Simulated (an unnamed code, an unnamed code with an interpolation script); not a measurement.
Rows from a G0W0 calculation on ZnCl2 (I-42d) (unnamed code; G0W0 on LDA, plane waves, PAW; PAW set soft_1; 4×4×4 mesh, 627 empty bands, screening to 150 eV, PAW set soft_1 files), in eV. Spin-orbit coupling is left out.

The database entry behind the starting cell has ideal inner coordinates that were not refined, so it need not match the best structure at ambient conditions.

| row | k | band | start | Σx | Σc at the solution | Vxc |
| --- | --- | --- | --- | --- | --- | --- |
| A | Γ | v7 | -0.667 | -22.761 | 3.398 | -17.869 |
| B | Γ | v1 | 1.245 | -24.281 | 2.988 | -19.861 |
| C | Γ | v6 | -0.188 | -22.237 | 3.521 | -17.125 |
| D | Γ | c1 | 4.821 | -8.570 | -3.656 | -13.312 |
| E | Γ | v2 | 1.184 | -24.244 | 2.973 | -19.846 |
| F | Γ | v4 | 0.178 | -21.065 | 2.999 | -16.585 |

Q: Give the quasiparticle energies and the shift of each level.

The quasiparticle equation reads E = start + Σx + Σc(E) − Vxc.

| row | E (eV) | shift (eV) |
| --- | --- | --- |
| A | -2.160 | −1.493 |
| B | -0.187 | −1.432 |
| C | -1.779 | −1.591 |
| D | 5.907 | +1.086 |
| E | -0.241 | −1.425 |
| F | -1.303 | −1.481 |

The gap over the computed points goes from 3.58 eV to 6.09 eV.

Limits: not at the basis limit; d shell near the gap, gap tends to lie low.

Cost of the run (unnamed code, G0W0, LDA, ZnCl2, 6 atoms, k-mesh 4×4×4, cutoff 420 eV, 627 empty bands, screening cutoff 150 eV, contour deformation): 57 s of wall time on 1 × NVIDIA H100 80GB HBM3 (shared by up to 6 runs) with 2 threads of AMD EPYC 7R13 (Zen 3), shared host.

[Runs of the session that timed out or met a known fault of the program may be left out.]

[Hosts, paths, dates, database ids (printed as entryN), source tags and the programs' standing remarks are cut or masked in the printed files.]
